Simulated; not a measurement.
## AlP (F-43m): C_P, q = −1

How does the lattice of AlP (F-43m) respond to C_P at charge −1, and which states lie at the filling edge? The model is a cell of 250 host atoms with 1 P taken out and 1 C put in.

Program: an electronic-structure code. Level of theory: plane-wave PAW DFT, LDA; relaxation and single points of a defect supercell at fixed charge in a uniform background. Results are calculated unless marked as measured.

## 1. The starting structure

The cell holds 250 atoms: 125 Al, 124 P and 1 C. Cell: a = 19.211 Å, b = 19.211 Å, c = 19.211 Å, α = 60.0°, β = 60.0°, γ = 60.0°. It derives from AlP (space group F-43m). Nearest the centre at fractional (0.250, 0.650, 0.450): C86 at 0.00 Å, Al87 at 2.35 Å, Al85 at 2.35 Å, Al95 at 2.35 Å, Al135 at 2.35 Å, P46 at 3.84 Å, P96 at 3.84 Å, P38 at 3.84 Å. The cell carries charge −1.

Screening for the image-charge correction: ε∞ = 8.28, ε0 = 10.40, computed on the host (DFPT, PBEsol, on the LDA cell), and a cell off the functional's own equilibrium shifts the ionic part.

The cell's shortest repeat is 19.2 Å.

## 2. Relaxing the atoms, LDA

Random displacements of about 0.05 Å break the site symmetry at the start, so that the relaxation can reach a distorted minimum if there is one. Forces are taken at the zone centre alone. The cell holds 1 electron more than the neutral one, with a uniform background that keeps it neutral on the whole.

qm1.relax_smeared/input.yaml reads:

```yaml
crystal:
  lattice:
    - [0.0, 2.71687459, 2.71687459]
    - [2.71687459, 0.0, 2.71687459]
    - [2.71687459, 2.71687459, 0.0]
  atoms:
    - { symbol: Al, position: [0.0, 0.0, 0.0] }
    - { symbol: P, position: [0.25, 0.25, 0.25] }
  supercell: [5, 5, 5]
  defects: [{ substitution: { at: 85, symbol: C } }]
total_charge: -1
basis:
  ecutwfc: 420
  xc_grid: 2
hamiltonian:
  xc: lda
kpoints:
  mp_grid: { grid: [1, 1, 1] }
scf:
  occupations: { method: fermi_dirac, width: 0.01 }
  max_iter: 100
output:
  forces: true
  charged_corrections: { epsilon: 8.28, static_epsilon: 10.4 }
relax:
  f_tol: 0.01
  max_steps: 80
  random_displacement: { amplitude: 0.05, seed: 7 }
checkpoint:
  write: "../qm1.relax_smeared.run"
  compress: false
  write_wavefunctions: true
  write_every: 100000
```

The run is started by

```sh
$ dft run input.yaml --threads 8 --pin off --max-ram 18841MiB --backend cpu --events-out ev --progress --plain --runs-dir out
```

Numbers of over 12 decimals in the logs are rounded to 6 here.

The log of the run:

```text
[... repeated set-up lines and file paths are left out, and long positions are rounded to six places ...]
Engine: dft, x86_64-unknown-linux-gnu
Pseudopotentials: kind: paw
Pseudopotential: Al, paw, valence charge 3, recommended cutoff 420 eV (normal), Al.paw
Pseudopotential: P, paw, valence charge 5, recommended cutoff 420 eV (normal), P.paw
Pseudopotential: C, paw, valence charge 4, recommended cutoff 420 eV (normal), C.paw
Functional definition: SPW92
  exchange = slater_x
  correlation = pw_c
Crystal: 250 atoms, lattice volume = 5013.590 Å³
Basis set: ecut = 420 eV, 98069 PW (Γ), exchange–correlation on 270×270×270 points (8 copies of the dense FFT grid, shifted against one another)
Bands: 750, of which v1, the nominal top of the filled ones, is band 500 counted from 1 (499 counted from 0)
Symmetry: 1 space group operations
k-points: 1
Non-local potential: Al, projectors of the file, l = 0: 2, l = 1: 2, l = 2: 1
Non-local potential: P, projectors of the file, l = 0: 2, l = 1: 2, l = 2: 2
Non-local potential: C, projectors of the file, l = 0: 2, l = 1: 2, l = 2: 1
PAW form: soft (Blöchl's): semilocal exchange-correlation on the pseudo side does not see the compensation charge
PAW frozen core: Al, regenerated for the run's functional, and the local potential with it (the file was generated under x = pbe(κ = 0.804, μ = 0.219515), c = pbe(β = 0.066725))
PAW frozen core: P, regenerated for the run's functional, and the local potential with it (the file was generated under x = pbe(κ = 0.804, μ = 0.219515), c = pbe(β = 0.066725))
PAW frozen core: C, regenerated for the run's functional, and the local potential with it (the file was generated under x = pbe(κ = 0.804, μ = 0.219515), c = pbe(β = 0.066725))
PAW one-centre angular grid: Al, 110 points (default); XC on 64 Gauss nodes
PAW one-centre angular grid: P, 110 points (default); XC on 64 Gauss nodes
PAW one-centre angular grid: C, 110 points (default); XC on 64 Gauss nodes
Initial density: superposition of atomic densities (neutral atoms scaled as one to the charged cell's electrons: chi_scale 0, normalization atom), corrected by the library's trained network
Initial wavefunctions: pseudopotential atomic-orbital guess
Functional: x = slater, c = lda
SCF iter   1: F=—  HF=-154504.707501 eV  |F-HF|=—  |Δ(HF+E_count)|=         —  Δρ=4.05e-3  dr2=1.05e0  ethr=1.77e-3  ⟨swp⟩=8.0  Hψ=4019  notcnv=0  defer=170
preconditioner: auto → Resta (q_TF=auto, 2.085 Å⁻¹)  ε∞=4.8  [insulator: Δε(μ)=1.132 eV  Ē_g=8.459 eV  σ=0.010 eV  W_gap=1.00  n_scr=748 (ndim 8)  ℏωp=16.6 eV  f_vac=0.000  D(μ)=0.00/eV (n_scr^D=0)  ε∞_Penn≈4.8]
SCF iter   2: F=—  HF=-154504.468734 eV  |F-HF|=—  |Δ(HF+E_count)|=   2.39e-1  Δρ=2.26e-3  dr2=2.38e-1  ethr=1.05e-4  ⟨swp⟩=2.0  Hψ=1170  notcnv=0  defer=244
SCF iter   3: F=—  HF=-154504.417836 eV  |F-HF|=—  |Δ(HF+E_count)|=   5.09e-2  Δρ=9.37e-4  dr2=9.13e-2  ethr=2.38e-5  ⟨swp⟩=3.0  Hψ=1330  notcnv=0  defer=244
SCF iter   4: F=—  HF=-154504.404925 eV  |F-HF|=—  |Δ(HF+E_count)|=   1.29e-2  Δρ=2.70e-4  dr2=4.71e-3  ethr=9.13e-6  ⟨swp⟩=3.0  Hψ=885  notcnv=0  defer=244
SCF iter   5: F=—  HF=-154504.404508 eV  |F-HF|=—  |Δ(HF+E_count)|=   4.18e-4  Δρ=6.34e-5  dr2=2.72e-4  ethr=4.71e-7  ⟨swp⟩=3.0  Hψ=1242  notcnv=0  defer=244
SCF iter   6: F=—  HF=-154504.406744 eV  |F-HF|=—  |Δ(HF+E_count)|=   2.24e-3  Δρ=1.63e-5  dr2=1.84e-5  ethr=2.72e-8  ⟨swp⟩=2.0  Hψ=882  notcnv=0  defer=244
SCF iter   7: F=-154504.406747 eV  HF=-154504.406748 eV  |F-HF|=5.26e-7  |Δ(HF+E_count)|=   3.68e-6  Δρ=3.27e-6  dr2=1.16e-6  ethr=2.50e-10  ⟨swp⟩=5.0  Hψ=2133  notcnv=0
SCF 1 converged in 7 iterations: F = -154504.406747 eV  dr2 = 1.16e-6
  greatest PAW one-centre occupation: 0.778 electrons in one spin orbital (limit 2), on the P atom at site 45 (counted from 0), in its partial waves of l = 0
relax step   1: F+E_penalty+E_count = -154504.40674741 eV  Δ(F+E_penalty+E_count) = +0.000e0 eV  max|allowed force component| = 2.515e0 eV/Å  Δτ_max = 0.0000 Å  (7 SCF iters, dr2 threshold 2.50e-6 eV, accepted)
[... the SCF cycles and remarks between the steps are left out from here to the last step ...]
relax step   2: F+E_penalty+E_count = -154509.08980378 eV  Δ(F+E_penalty+E_count) = -4.683e0 eV  max|allowed force component| = 1.430e0 eV/Å  Δτ_max = 0.1949 Å  (6 SCF iters, dr2 threshold 1.00e-4 eV, accepted)
relax step   3: F+E_penalty+E_count = -154510.78873313 eV  Δ(F+E_penalty+E_count) = -1.699e0 eV  max|allowed force component| = 4.781e-1 eV/Å  Δτ_max = 0.1529 Å  (6 SCF iters, dr2 threshold 1.00e-4 eV, accepted)
relax step   4: F+E_penalty+E_count = -154510.88496277 eV  Δ(F+E_penalty+E_count) = -9.623e-2 eV  max|allowed force component| = 1.106e-1 eV/Å  Δτ_max = 0.0694 Å  (6 SCF iters, dr2 threshold 2.55e-5 eV, accepted)
relax step   5: F+E_penalty+E_count = -154510.88968717 eV  Δ(F+E_penalty+E_count) = -4.724e-3 eV  max|allowed force component| = 1.273e-2 eV/Å  Δτ_max = 0.0114 Å  (5 SCF iters, dr2 threshold 7.65e-7 eV, accepted)
SCF iter   1: F=—  HF=-154510.887581 eV  |F-HF|=—  |Δ(HF+E_count)|=         —  Δρ=3.56e-5  dr2=1.10e-4  ethr=1.30e-7  ⟨swp⟩=5.0  Hψ=2080  notcnv=0  defer=244
SCF iter   2: F=—  HF=-154510.887567 eV  |F-HF|=—  |Δ(HF+E_count)|=   1.45e-5  Δρ=1.80e-5  dr2=1.71e-5  ethr=1.10e-8  ⟨swp⟩=2.0  Hψ=975  notcnv=0  defer=244
SCF iter   3: F=—  HF=-154510.889839 eV  |F-HF|=—  |Δ(HF+E_count)|=   2.27e-3  Δρ=5.74e-6  dr2=2.00e-6  ethr=1.71e-9  ⟨swp⟩=2.0  Hψ=951  notcnv=0  defer=244
SCF iter   4: F=—  HF=-154510.889839 eV  |F-HF|=—  |Δ(HF+E_count)|=   3.49e-7  Δρ=2.21e-6  dr2=4.00e-7  ethr=2.00e-10  ⟨swp⟩=3.0  Hψ=1001  notcnv=0  defer=244
SCF iter   5: F=-154510.889839 eV  HF=-154510.889839 eV  |F-HF|=4.86e-9  |Δ(HF+E_count)|=   8.06e-8  Δρ=4.68e-7  dr2=1.66e-8  ethr=1.00e-11  ⟨swp⟩=5.0  Hψ=2310  notcnv=0
SCF 6 converged in 5 iterations: F = -154510.889839 eV  dr2 = 1.66e-8
relax step   6: F+E_penalty+E_count = -154510.88983882 eV  Δ(F+E_penalty+E_count) = -1.516e-4 eV  max|allowed force component| = 1.273e-3 eV/Å  Δτ_max = 0.0016 Å  (5 SCF iters, accepted)
NSCF: frozen V_eff on 1 k-points
the band table was solved once a step of the walk had ended and its energy, with any forces and stress, was formed, with the checks that follow a solve (3520 applications of the Hamiltonian). They found nothing against the state; [...]
SCF converged after 5 iterations
Free energy (F): -154510.889839 eV
Harris-Foulkes:  -154510.889839 eV  (|F-HF|=4.86e-9)
Internal energy: -154510.889839 eV  (E = F + TS)
E sigma→0 (E₀):  -154510.889839 eV
Fermi energy:    5.832184 eV
--- Per-component energies (eV) ---
  E_band       = 515.038265
  E_kinetic    = 11848.577310
  E_local      = -10479.670659  (includes V_loc(G=0)·N_el)
  E_nonlocal   = 5830.469924
  E_hartree    = 3108.905463
  E_xc         = -12608.672646
  E_vxc        = -11342.203620  (∫ρ·V_xc dr)
  E_paw        = -122500.319477  (= ΣΔE_a)
  E_vpaw       = -1559.945707  (= ΣTr[D̂ρ^β])
  E_aug_tail   = -0.000076  (compensation charges beyond the density's cutoff)
  E_ewald      = -29731.758662
  E_core_change = 21.578984  (= ΣΔE_core)
  E_smearing   = -0.000000  (= −TS)
  E_closure    = -0.000000  (closes the sum)
  E_deformation_potential = -12.261832  (in the stress; not in F)
  Σ components = -154510.889839   (vs F -154510.889839, Δ=0.00e0)
--- Forces (eV/Å), atoms counted from 1 ---
  atom   1  Al     0.00007305     0.00015887     0.00001245
  atom   2  P     -0.00013931    -0.00008305     0.00011695
  [... 33 atoms left out ...]
  atom  36  P     -0.00063235     0.00117539     0.00090620
  [... 1 atom left out ...]
  atom  38  P     -0.00127290     0.00092099     0.00070416
  [... 7 atoms left out ...]
  atom  46  P     -0.00099044     0.00099797     0.00083690
  [... 38 atoms left out ...]
  atom  85  Al    -0.00051707    -0.00066011    -0.00112540
  atom  86  C      0.00024816    -0.00041564    -0.00035414
  atom  87  Al     0.00045358     0.00095061    -0.00041460
  atom  88  P     -0.00063373    -0.00085888    -0.00097082
  [... 6 atoms left out ...]
  atom  95  Al     0.00052894    -0.00069612     0.00095753
  atom  96  P     -0.00071725    -0.00079855    -0.00105868
  [... 38 atoms left out ...]
  atom 135  Al    -0.00070177     0.00091306     0.00085458
  [... 115 atoms left out ...]
  max |Σ_I F_I| component: 5.60e-6 eV/Å
--- Charged-cell corrections in eV (Makov–Payne, q = -1.000 e, ε = 10.400) ---
  F (periodic)     = -154510.889839  (uncorrected; the corrections below are reported, never added to it)
  E_corr1          = +0.116828  (monopole, q²α_M/2εL)
  F Makov-Payne    = -154510.773011  (F + E_corr1; no measured alignment; for a localised charge, not one spread in a band: unchecked)
  no potential alignment in this run, which stands beside a crystal: run the host's input off dft write-host-input, and read the two finished runs by dft place-levels (neither reads a slab, a wire or a sheet, whose cell leaves a vacuum)
--- Band table (eV) ---
  k-point 0: bands = ["-6.5879", "-6.1681", "-6.1523", "-6.1523", [... 742 left out ...] "10.3394", "10.3470", "10.3517", "10.3517"]
--- Relaxed structure (6 steps of the walk, 6 accepted, 0 SCFs on fresh bases) ---
  F+E_penalty+E_count = -154510.88983882 eV   max|allowed force component| = 1.273e-3 eV/Å
  atoms:
    - { symbol: Al, position: [0.000237, -9.54525219817991e-5, 0.000197] }
    - { symbol: P, position: [0.050108, 0.049938, 0.050294] }
    [... 33 atoms left out ...]
    - { symbol: P, position: [0.055449, 0.649290, 0.449382] }
    [... 1 atom left out ...]
    - { symbol: P, position: [0.055442, 0.649299, 0.646216] }
    [... 7 atoms left out ...]
    - { symbol: P, position: [0.055444, 0.846125, 0.449387] }
    [... 38 atoms left out ...]
    - { symbol: Al, position: [0.207883, 0.607851, 0.407941] }
    - { symbol: C, position: [0.250061, 0.650030, 0.450124] }
    - { symbol: Al, position: [0.207873, 0.607855, 0.576664] }
    - { symbol: P, position: [0.249320, 0.649289, 0.646214] }
    [... 6 atoms left out ...]
    - { symbol: Al, position: [0.207875, 0.776571, 0.407949] }
    - { symbol: P, position: [0.249318, 0.846124, 0.449385] }
    [... 38 atoms left out ...]
    - { symbol: Al, position: [0.376601, 0.607849, 0.407944] }
    [... 115 atoms left out ...]
```

Run time: 2.9 min. Hardware: 8 threads of Intel Xeon 6975P-C (Granite Rapids), shared host; peak memory 9.1 GiB; 21 min of CPU time.

Step by step:

| step | energy less that of the first step (eV) | largest force component (eV/Å) |
| --- | --- | --- |
| 1 | 0.0000 | 2.5153 |
| 2 | -4.6831 | 1.4304 |
| 3 | -6.3820 | 0.4781 |
| 4 | -6.4782 | 0.1106 |
| 5 | -6.4829 | 0.0127 |
| 6 | -6.4831 | 0.0013 |

The atoms that moved most (Å, from the sites as typed, ahead of the random displacement, the mean shift of all atoms taken out):

| atom | dx | dy | dz | length |
| --- | --- | --- | --- | --- |
| Al85 | 0.212 | 0.212 | 0.212 | 0.368 |
| Al95 | -0.212 | 0.212 | -0.213 | 0.368 |
| Al87 | -0.212 | -0.213 | 0.212 | 0.368 |
| Al135 | 0.212 | -0.212 | -0.212 | 0.368 |
| P94 | 0.020 | 0.063 | -0.063 | 0.092 |
| P78 | 0.020 | -0.063 | 0.063 | 0.092 |
| P88 | -0.063 | -0.063 | -0.020 | 0.092 |
| P134 | 0.063 | 0.020 | -0.063 | 0.092 |

The largest force component ends at 0.0013 eV/Å, within the tolerance of 0.01 eV/Å. The energy fell by 6.48 eV, counted from the randomly displaced start.

Neighbours of C86 at the end:

| atom | distance (Å) |
| --- | --- |
| Al135 | 1.985 |
| Al87 | 1.985 |
| Al85 | 1.985 |
| Al95 | 1.985 |
| P88 | 3.753 |
| P78 | 3.753 |
| P94 | 3.753 |
| P134 | 3.753 |
| P136 | 3.753 |
| P96 | 3.753 |
| P126 | 3.753 |
| P84 | 3.753 |
| P76 | 3.753 |
| P36 | 3.753 |
| P38 | 3.753 |
| P46 | 3.753 |

[end of part 1 of 2]

[Logs are printed without paths, hosts, clocks, repeated set-up lines and the standing remarks that a program may print on its own settings, such as how far it seeks lower states.]

[Hosts, paths, dates, database ids (printed as entryN), source tags and the programs' standing remarks are cut or masked in the printed files.]

[A defect's name tells the site on which it was built; relaxed atoms can leave that site.]

[For some hosts the program warned that the k-mesh of the response run may be too coarse for force constants and the static dielectric constant; such warnings are not shown here.]
